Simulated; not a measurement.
Computed results, one entry a study.

```json
{"subject": "In2Ni3Se2: parallel and opposed starts", "lattice_ang": [[2.7101, 1.5647, 4.7175], [-2.7101, 1.5647, 4.7175], [0.0, -3.1293, 4.7175]], "atoms": [["In", 0.0, 0.0, 0.0], ["In", 0.5, 0.5, 0.5], ["Ni", 0.0, 0.0, 0.5], ["Ni", 0.0, 0.5, 0.0], ["Ni", 0.5, 0.0, 0.0], ["Se", 0.2828, 0.2828, 0.2828], ["Se", 0.7172, 0.7172, 0.7172]], "method": "LDA; plane-wave spin-polarised DFT, collinear, default PAW files, self-consistent single point (and 1 further level or step)", "program": "unnamed code", "settings_of_one_run": "cutoff 420 eV, 8×8×8 k-mesh, Fermi-Dirac occupations, smearing width 0.15 eV, search for lower states off, start orbitals atoms, PAW set soft 2", "cost": "2 runs, 76 s in all on 4 threads of Intel Xeon Platinum 8488C (Sapphire Rapids), shared host (the runs of this entry)", "notes": "The program’s warnings: seeded moment not kept. Functional: LDA. The cell is a computed entry of a database, at its computed volume; whether it is the phase that this substance takes at low temperature was not checked, so the results belong to this structure alone. The program’s own search for lower states was off in the run that this rests on. This state has no gap, for one spin at least. Whether the real crystal is a metal was not checked: correlation or a distortion that this level or cell lacks can open a gap in such compounds.", "results": {"lowest_state_found": "non-magnetic", "starts_that_kept_a_moment": "0 of 2"}}
```

[Logs and program files are shortened in this print: banners, set-up blocks, solver, clock and traceback lines can be left out without a mark of their own.]

[Logs are printed without paths, hosts, clocks, repeated set-up lines and the standing remarks that a program may print on its own settings, such as how far it seeks lower states.]

[Hosts, paths, dates, database ids (printed as entryN), source tags and the programs' standing remarks are cut or masked in the printed files.]

[Where a cell is said to come from a database of computed structures, the database is the Materials Project.]
